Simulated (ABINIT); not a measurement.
# Tellurium (P3_121, 3 atoms a cell): G0W0 in ABINIT against the k mesh, part 2 of 2

Aim: move the k mesh of a G0W0 run on Tellurium (P3_121, 3 atoms a cell) over a wide range.

ABINIT 10.8.3; PBE and many-body steps on it, plane waves. Known limits of the many-body steps: not at the basis limit; model gap, bands may invert with spin-orbit coupling; exchange with frozen shells missing; screening runs away on this mesh; no spin-orbit coupling; coarse k mesh.

So far. Step 5 (Empty states on the mesh, 6×6×4 mesh, 110 bands): On this mesh the gap is 0.174 eV. Step 6 (Screening, 3×3×1 mesh, 100 bands, screening to 130.6 eV): Local fields lower ε∞ by 13 %. On a Γ-centred mesh this coarse the value itself is usually too large, while a short band sum pulls it down.

The database entry behind the starting cell differs from later determinations by our own check (inner coordinate of an old entry), so it need not match the best structure at ambient conditions.

## 8. Screening, 3×3×2 mesh, 100 bands, screening to 130.6 eV

This step: RPA screening on PBE, plane waves, norm-conserving pseudopotentials.

Input file run.abi:

```
acell 3*1.0 Angstrom
rprim 
  4.454000000025 -0.000000000006 0.000000000000
  -2.227000000008 3.857277148481 0.000000000000
  0.000000000000 0.000000000000 5.924000000000
ntypat 1
znucl 52
natom 3
typat 1 1 1
xred 
  0.269000000000 0.000000000000 0.333333333333
  0.000000000000 0.269000000000 0.666666666667
  0.731000000000 0.731000000000 -0.000000000000
pp_dirpath "pseudos"
pseudos "Te.upf"
ecut 34
ngkpt 3 3 2
nshiftk 1
shiftk 0 0 0
kptopt 1
chksymbreak 0
istwfk *1
occopt 1
irdwfk 1
optdriver 3
nband 100
ecuteps 4.8
inclvkb 2
awtr 1
symchi 1
indata_prefix "in"
outdata_prefix "out"
tmpdata_prefix "tmp"
```

Run with:

```sh
$ OMP_NUM_THREADS=1 mpirun -n 4 abinit run.abi > log
```

Numbers of over 12 decimals in the logs are rounded to 6 here.

What it wrote:

```text
.Version 10.8.3 of ABINIT. v10.8.2 released Aug 2026.

 Symmetries : space group P3_1 2 1 (#152); Bravais hP (primitive hexag.)
[... echo of the input left out ...]
== DATASET  1 ==================================================================
-   mpi_nproc: 4, omp_nthreads: 1 (-1 if OMP is not activated)

--- !DatasetInfo
iteration_state: {dtset: 1, }
dimensions: {natom: 3, nkpt: 6, mband: 100, nsppol: 1, nspinor: 1, nspden: 1, mpw: 6557, }
cutoff_energies: {ecut:  34.0, pawecutdg:  -1.0, }
electrons: {nelect:   4.80000000E+01, charge:   0.00000000E+00, occopt:   1.00000000E+00, tsmear:   1.00000000E-02, }

 SCREENING: Calculation of the susceptibility and dielectric matrices

 Based on a program developped by R.W. Godby, V. Olevano, G. Onida, and L. Reining.
 Incorporated in ABINIT by V. Olevano, G.-M. Rignanese, and M. Torrent.
.Using double precision arithmetic ; gwpc =  8

[... cell and pseudopotentials left out ...]
--------------------------------------------------------------------------------

 ==== K-mesh for the wavefunctions ====
 Number of points in the irreducible wedge :     6
[... list of points left out ...]
 Together with  6 symmetry operations and time-reversal symmetry
 yields    18 points in the full Brillouin Zone.

 ==== Q-mesh for the screening function ====
 Number of points in the irreducible wedge :     6
[... list of points left out ...]
 Together with  6 symmetry operations and time-reversal symmetry
 yields    18 points in the full Brillouin Zone.

 setmesh: FFT mesh size selected  =    27x   27x   45
          total number of points  =        32805

 vcoul_init : cutoff-mode = AUXILIARY_FUNCTION
 q-points for optical limit:   1
     1)      0.000010    0.000020    0.000030

- screening: taking advantage of time-reversal symmetry
- Maximum band index for partially occupied states nbvw = 24
- Remaining bands to be divided among processors   nbcw = 76
- Number of bands treated by each node ~19

 Number of electrons calculated from density =   48.0000; Expected =   48.0000
 average of density, n =  0.069887
 r_s =    1.5060
 omega_plasma =   25.5009 [eV]

 calculating chi0 at frequencies [eV] :
  1    0.000000E+00    0.000000E+00
  2    0.000000E+00    2.550086E+01

--------------------------------------------------------------------------------
  q-point number  1        q = ( 0.000000, 0.000000, 0.000000) [r.l.u.]
--------------------------------------------------------------------------------
[... chi0 elements left out ...]
 For q-point:  0.000010 0.000020 0.000030
  dielectric constant =   1.64845E+03
  dielectric constant without local fields =   2.09898E+03

  Average fulfillment of the sum rule on Im[epsilon] for q-point    1 :     54.47  [%]
[... wings left out ...]
  q-point number  2        q = ( 0.333333, 0.000000, 0.000000) [r.l.u.]
--------------------------------------------------------------------------------
[... chi0 elements left out ...]
  Average fulfillment of the sum rule on Im[epsilon] for q-point    2 :     62.31  [%]

 [... 4 further q-points ...]
```

Run time: 31 s. Hardware: 4 MPI ranks of Arm Neoverse V1, shared host; peak memory 0.91 GiB.

This step gave:

```
ε∞ with local fields, on this mesh, along the program's q direction : 1648
the same without local fields                                       : 2099
plasma frequency                                                    : 25.50 eV
plane waves in the screening matrix                                 : 329
```

## 9. 3×3×2

The self-energy is evaluated for the states that the input lists, and the levels follow from it, in one-shot runs by the linearised quasiparticle equation.

This step: G0W0 on PBE, plane waves, norm-conserving pseudopotentials.

run.abi, as its differences from that of step 8:

```diff
@@ -24,8 +24,17 @@
 irdwfk 1
-optdriver 3
+optdriver 4
 nband 100
+gwcalctyp 0
+ecutsigx 34
+symsigma 1
+nkptgw 2
+kptgw 
+  0.3333333333 0.3333333333 0.5000000000
+  0.0000000000 0.0000000000 0.0000000000
+bdgw 
+  23 27
+  22 26
 ecuteps 4.8
-inclvkb 2
-awtr 1
-symchi 1
+irdscr 1
+ppmodel 1
 indata_prefix "in"
```

What it wrote:

```text
.Version 10.8.3 of ABINIT. v10.8.2 released Aug 2026.

 Symmetries : space group P3_1 2 1 (#152); Bravais hP (primitive hexag.)
[... echo of the input left out ...]
== DATASET  1 ==================================================================
-   mpi_nproc: 4, omp_nthreads: 1 (-1 if OMP is not activated)

--- !DatasetInfo
iteration_state: {dtset: 1, }
dimensions: {natom: 3, nkpt: 6, mband: 100, nsppol: 1, nspinor: 1, nspden: 1, mpw: 6557, }
cutoff_energies: {ecut:  34.0, pawecutdg:  -1.0, }
electrons: {nelect:   4.80000000E+01, charge:   0.00000000E+00, occopt:   1.00000000E+00, tsmear:   1.00000000E-02, }

 SIGMA: Calculation of the GW corrections

 Based on a program developped by R.W. Godby, V. Olevano, G. Onida, and L. Reining.
 Incorporated in ABINIT by V. Olevano, G.-M. Rignanese, and M. Torrent.
.Using double precision arithmetic ; gwpc =  8

[... cell and pseudopotentials left out ...]
--------------------------------------------------------------------------------

 ==== K-mesh for the wavefunctions ====
 Number of points in the irreducible wedge :     6
[... list of points left out ...]
 Together with  6 symmetry operations and time-reversal symmetry
 yields    18 points in the full Brillouin Zone.

 ==== Q-mesh for screening function ====
 Number of points in the irreducible wedge :     6
[... list of points left out ...]
 Together with  6 symmetry operations and time-reversal symmetry
 yields    18 points in the full Brillouin Zone.

 vcoul_init : cutoff-mode = AUXILIARY_FUNCTION
 q-points for optical limit:   1
     1)      0.000010    0.000020    0.000030
 setmesh: FFT mesh size selected  =    40x   40x   60
          total number of points  =        96000

 Number of electrons calculated from density =   48.0000; Expected =   48.0000
[...]
number of omega for Sigma on real axis              0
 max omega for Sigma on real axis  [eV]           0.00
 zcut for avoiding poles [eV]                     0.10

 EPSILON^-1 parameters (SCR file):
 dimension of the eps^-1 matrix on file            329
 dimension of the eps^-1 matrix used               329
 number of plane-waves for wavefunctions          6557
 number of bands                                   100
 number of q-points in IBZ                           6
 number of frequencies                               2
 number of real frequencies                          1
 number of imag frequencies                          1

 matrix elements of self-energy operator (all in [eV])

 Perturbative Calculation

--- !SelfEnergy_ee
iteration_state: {dtset: 1, }
kpoint     : [   0.333,    0.333,    0.500, ]
spin       : 1
KS_gap     :    0.174
QP_gap     :    0.478
Delta_QP_KS:    0.304
data: !SigmaeeData |
     Band     E0 <VxcDFT>   SigX SigC(E0)      Z dSigC/dE  Sig(E)    E-E0       E
       23   4.683 -12.381 -14.438   1.496   0.784  -0.275 -12.821  -0.440   4.243
       24   4.683 -12.381 -14.438   1.496   0.784  -0.275 -12.821  -0.440   4.243
       25   4.857 -11.885  -9.305  -2.752   0.787  -0.271 -12.020  -0.136   4.721
[...]
--- !SelfEnergy_ee
iteration_state: {dtset: 1, }
kpoint     : [   0.000,    0.000,    0.000, ]
spin       : 1
KS_gap     :    1.861
QP_gap     :    2.169
Delta_QP_KS:    0.308
data: !SigmaeeData |
     Band     E0 <VxcDFT>   SigX SigC(E0)      Z dSigC/dE  Sig(E)    E-E0       E
[...]
25   5.696 -12.128  -9.580  -2.805   0.782  -0.279 -12.329  -0.202   5.495
       26   5.696 -12.128  -9.580  -2.805   0.782  -0.279 -12.329  -0.202   5.495

== END DATASET(S) ==============================================================
================================================================================

 -outvars: echo values of variables after computation  --------
           etotal      0.0000000000E+00
            nband         100
             nkpt           6
          spgroup         152
 [... the other variables as echoed above ...]

 Calculation completed.
```

The job ended after 12 s (4 MPI ranks; peak memory 0.85 GiB).

This step gave:

```
G0W0 gap on the points computed              : 0.4780 eV
starting gap on the mesh                     : 0.1739 eV
k of the valence top                         : 0.3333, 0.3333, 0.5
k of the conduction bottom                   : 0.3333, 0.3333, 0.5
Z at the valence top                         : 0.784
Z at the conduction bottom                   : 0.787
least direct G0W0 gap on the computed points : 0.4780 eV
```

The gap on the mesh goes from 0.17 eV to 0.48 eV, a correction of +0.30 eV.

## 10. Screening, 3×3×4 mesh, 100 bands, screening to 130.6 eV

This step: RPA screening on PBE, plane waves, norm-conserving pseudopotentials.

run.abi, as its differences from that of step 9:

```diff
@@ -16,3 +16,3 @@
 ecut 34
-ngkpt 3 3 2
+ngkpt 3 3 4
 nshiftk 1
@@ -24,17 +24,8 @@
 irdwfk 1
-optdriver 4
+optdriver 3
 nband 100
-gwcalctyp 0
-ecutsigx 34
-symsigma 1
-nkptgw 2
-kptgw 
-  0.3333333333 0.3333333333 0.5000000000
-  0.0000000000 0.0000000000 0.0000000000
-bdgw 
-  23 27
-  22 26
 ecuteps 4.8
-irdscr 1
-ppmodel 1
+inclvkb 2
+awtr 1
+symchi 1
 indata_prefix "in"
```

What it wrote:

```text
.Version 10.8.3 of ABINIT. v10.8.2 released Aug 2026.

 Symmetries : space group P3_1 2 1 (#152); Bravais hP (primitive hexag.)
[... echo of the input left out ...]
== DATASET  1 ==================================================================
-   mpi_nproc: 4, omp_nthreads: 1 (-1 if OMP is not activated)

--- !DatasetInfo
iteration_state: {dtset: 1, }
dimensions: {natom: 3, nkpt: 10, mband: 100, nsppol: 1, nspinor: 1, nspden: 1, mpw: 6557, }
cutoff_energies: {ecut:  34.0, pawecutdg:  -1.0, }
[...]
--------------------------------------------------------------------------------
[... chi0 elements left out ...]
 For q-point:  0.000010 0.000020 0.000030
  dielectric constant =   9.24362E+02
  dielectric constant without local fields =   1.05810E+03

  Average fulfillment of the sum rule on Im[epsilon] for q-point    1 :     54.51  [%]
[... wings left out ...]
  q-point number  2        q = ( 0.333333, 0.000000, 0.000000) [r.l.u.]
--------------------------------------------------------------------------------
[... chi0 elements left out ...]
  Average fulfillment of the sum rule on Im[epsilon] for q-point    2 :     62.34  [%]

 [... 8 further q-points ...]
```

The job ended after 84 s (4 MPI ranks; peak memory 1.4 GiB; 5.6 min of CPU time).

This step gave:

* ε∞ with local fields, on this mesh, along the program's q direction: 924.4
* the same without local fields: 1058
* plasma frequency: 25.50 eV
* plane waves in the screening matrix: 329

## 11. 3×3×4

This step: G0W0 on PBE, plane waves, norm-conserving pseudopotentials.

run.abi, as its differences from that of step 10:

```diff
@@ -24,8 +24,17 @@
 irdwfk 1
-optdriver 3
+optdriver 4
 nband 100
+gwcalctyp 0
+ecutsigx 34
+symsigma 1
+nkptgw 2
+kptgw 
+  0.3333333333 0.3333333333 0.5000000000
+  0.0000000000 0.0000000000 0.0000000000
+bdgw 
+  23 27
+  22 26
 ecuteps 4.8
-inclvkb 2
-awtr 1
-symchi 1
+irdscr 1
+ppmodel 1
 indata_prefix "in"
```

What it wrote:

```text
.Version 10.8.3 of ABINIT. v10.8.2 released Aug 2026.

 Symmetries : space group P3_1 2 1 (#152); Bravais hP (primitive hexag.)
[... echo of the input left out ...]
== DATASET  1 ==================================================================
-   mpi_nproc: 4, omp_nthreads: 1 (-1 if OMP is not activated)

--- !DatasetInfo
iteration_state: {dtset: 1, }
dimensions: {natom: 3, nkpt: 10, mband: 100, nsppol: 1, nspinor: 1, nspden: 1, mpw: 6557, }
cutoff_energies: {ecut:  34.0, pawecutdg:  -1.0, }
[...]
Band     E0 <VxcDFT>   SigX SigC(E0)      Z dSigC/dE  Sig(E)    E-E0       E
[...]
25   5.696 -12.132  -9.705  -2.644   0.778  -0.285 -12.301  -0.169   5.527
       26   5.696 -12.132  -9.705  -2.644   0.778  -0.285 -12.301  -0.169   5.527

== END DATASET(S) ==============================================================
================================================================================

 -outvars: echo values of variables after computation  --------
           etotal      0.0000000000E+00
            nband         100
             nkpt          10
          spgroup         152
 [... the other variables as echoed above ...]

 Calculation completed.
```

The job ended after 18 s (4 MPI ranks; peak memory 1.2 GiB).

Numbers from this step:

- G0W0 gap on the points computed: 0.4600 eV
- starting gap on the mesh: 0.1739 eV
- k of the valence top: 0.3333, 0.3333, 0.5
- k of the conduction bottom: 0.3333, 0.3333, 0.5
- least direct G0W0 gap on the computed points: 0.4600 eV

Against the run before, the gap moves by −0.018 eV.

## 12. Screening, 6×6×4 mesh, 100 bands, screening to 130.6 eV

This step: RPA screening on PBE, plane waves, norm-conserving pseudopotentials.

run.abi, as its differences from that of step 11:

```diff
@@ -16,3 +16,3 @@
 ecut 34
-ngkpt 3 3 4
+ngkpt 6 6 4
 nshiftk 1
@@ -24,17 +24,8 @@
 irdwfk 1
-optdriver 4
+optdriver 3
 nband 100
-gwcalctyp 0
-ecutsigx 34
-symsigma 1
-nkptgw 2
-kptgw 
-  0.3333333333 0.3333333333 0.5000000000
-  0.0000000000 0.0000000000 0.0000000000
-bdgw 
-  23 27
-  22 26
 ecuteps 4.8
-irdscr 1
-ppmodel 1
+inclvkb 2
+awtr 1
+symchi 1
 indata_prefix "in"
```

What it wrote:

```text
.Version 10.8.3 of ABINIT. v10.8.2 released Aug 2026.

 Symmetries : space group P3_1 2 1 (#152); Bravais hP (primitive hexag.)
[... echo of the input left out ...]
== DATASET  1 ==================================================================
-   mpi_nproc: 4, omp_nthreads: 1 (-1 if OMP is not activated)

--- !DatasetInfo
iteration_state: {dtset: 1, }
dimensions: {natom: 3, nkpt: 24, mband: 100, nsppol: 1, nspinor: 1, nspden: 1, mpw: 6557, }
cutoff_energies: {ecut:  34.0, pawecutdg:  -1.0, }
[...]
--------------------------------------------------------------------------------
[... chi0 elements left out ...]
 For q-point:  0.000010 0.000020 0.000030
  dielectric constant = 282.2391
  dielectric constant without local fields = 298.9191

  Average fulfillment of the sum rule on Im[epsilon] for q-point    1 :     54.55  [%]
[... wings left out ...]
  q-point number  2        q = ( 0.166667, 0.000000, 0.000000) [r.l.u.]
--------------------------------------------------------------------------------
[... chi0 elements left out ...]
  Average fulfillment of the sum rule on Im[epsilon] for q-point    2 :     70.09  [%]

 [... 22 further q-points ...]
```

Elapsed: 12 min, on 4 MPI ranks; peak memory 2.9 GiB; 49 min of CPU time.

This step gave:

```
ε∞ with local fields, on this mesh, along the program's q direction : 282.2
the same without local fields                                       : 298.9
plasma frequency                                                    : 25.50 eV
plane waves in the screening matrix                                 : 329
```

## 13. 6×6×4

This step: G0W0 on PBE, plane waves, norm-conserving pseudopotentials.

run.abi, as its differences from that of step 12:

```diff
@@ -24,8 +24,17 @@
 irdwfk 1
-optdriver 3
+optdriver 4
 nband 100
+gwcalctyp 0
+ecutsigx 34
+symsigma 1
+nkptgw 2
+kptgw 
+  0.3333333333 0.3333333333 0.5000000000
+  0.0000000000 0.0000000000 0.0000000000
+bdgw 
+  23 27
+  22 26
 ecuteps 4.8
-inclvkb 2
-awtr 1
-symchi 1
+irdscr 1
+ppmodel 1
 indata_prefix "in"
```

What it wrote:

```text
.Version 10.8.3 of ABINIT. v10.8.2 released Aug 2026.

 Symmetries : space group P3_1 2 1 (#152); Bravais hP (primitive hexag.)
[... echo of the input left out ...]
== DATASET  1 ==================================================================
-   mpi_nproc: 4, omp_nthreads: 1 (-1 if OMP is not activated)

--- !DatasetInfo
iteration_state: {dtset: 1, }
dimensions: {natom: 3, nkpt: 24, mband: 100, nsppol: 1, nspinor: 1, nspden: 1, mpw: 6557, }
cutoff_energies: {ecut:  34.0, pawecutdg:  -1.0, }
[...]
Band     E0 <VxcDFT>   SigX SigC(E0)      Z dSigC/dE  Sig(E)    E-E0       E
[...]
25   5.696 -12.134  -9.874  -2.614   0.773  -0.294 -12.408  -0.274   5.423
       26   5.696 -12.134  -9.874  -2.614   0.773  -0.294 -12.408  -0.274   5.423

== END DATASET(S) ==============================================================
================================================================================

 -outvars: echo values of variables after computation  --------
           etotal      0.0000000000E+00
            nband         100
             nkpt          24
          spgroup         152
 [... the other variables as echoed above ...]

 Calculation completed.
```

Wall time 43 s (4 MPI ranks); peak memory 2.5 GiB; 2.9 min of CPU time.

This step gave:

- G0W0 gap on the points computed: 0.4730 eV
- starting gap on the mesh: 0.1739 eV
- k of the valence top: 0.3333, 0.3333, 0.5
- k of the conduction bottom: 0.3333, 0.3333, 0.5
- least direct G0W0 gap on the computed points: 0.4730 eV

Against the run before, the gap moves by +0.013 eV.

## 14. The runs together

Times are wall times on 4 MPI ranks of Arm Neoverse V1, shared host, good to a factor of about two. A run's time includes the screening step that it read.

| run | mesh | bands | screening cutoff (eV) | DFT gap (eV) | gap on the mesh (eV) | direct (eV) | ε∞ used | time |
| --- | --- | --- | --- | --- | --- | --- | --- | --- |
| 3×3×1 | 3×3×1 | 100 | 130.6 | 1.636 | 2.015 | 2.015 | 42.03 | 18 s |
| 3×3×2 | 3×3×2 | 100 | 130.6 | 0.174 | 0.478 | 0.478 | 1648.45 | 43 s |
| 3×3×4 | 3×3×4 | 100 | 130.6 | 0.174 | 0.460 | 0.460 | 924.36 | 1.7 min |
| 6×6×4 | 6×6×4 | 100 | 130.6 | 0.174 | 0.473 | 0.473 | 282.24 | 13 min |

## 15. What came out

```yaml
3x3x1: 2.015 eV
3x3x2: 0.478 eV
3x3x4: 0.460 eV
6x6x4: 0.473 eV
known_limits: not at the basis limit; model gap, bands may invert with spin-orbit coupling; exchange with frozen shells missing; screening runs away on this mesh; no spin-orbit coupling; coarse k mesh
```

**Reading.** The setting moved: k mesh. From 3×3×1 to 6×6×4 the gap moves by −1.54 eV, for 44 times the time. The last step still moves it by +0.013 eV. Bands and screening cutoff are coupled, so a series along one setting does not show full convergence. Bands and cutoff are finite, so the gap is not at the basis limit. The miss can reach some tenths of an eV and take either sign; the mesh is an error of its own. In the G0W0 runs levels were corrected at 2 k points alone, so a gap called «on the mesh» is the least over those, and an edge elsewhere would be missed. The 3×3×1 mesh is coarse for this cell, which bears on the long-range parts of exchange and screening. With atoms this heavy and so narrow a gap, spin-orbit coupling can invert the bands. These scalar-relativistic gaps are then model values, not to be set against experiment, and a spin-orbit change taken from DFT can't simply be added. The norm-conserving file of at least one element keeps a d shell over frozen s and p shells of the same row. Exchange with those shells is missing from the self-energy, an error of 0.3 to 0.9 eV in cases checked, whose sign depends on which edge lies on those atoms. For the PBE start: On this mesh the RPA ε∞ passes 90, more than nearly any semiconductor shows; a coarse mesh does this where one point with a narrow direct gap carries much weight. The screening is then too strong, and the G0W0 gap should not be taken as the material's.

[Paths, hosts, dates, memory and timing lines, banners, echoed tables and standing remarks are left out of the program output.]

[Logs are printed without paths, hosts, clocks, repeated set-up lines and the standing remarks that a program may print on its own settings, such as how far it seeks lower states.]

[Runs of the session that timed out or met a known fault of the program may be left out.]

[Hosts, paths, dates, database ids (printed as entryN), source tags and the programs' standing remarks are cut or masked in the printed files.]

[G0W0 gaps are taken among the corrected bands and points alone; a level outside them can change the order at an edge.]

[Where the unnamed code stands beside ABINIT at settings called matched, ABINIT's density can come from a denser mesh and the files from another edition; pairs whose starting gaps differed by over 0.03 eV were left out, so agreement reads better than it is.]
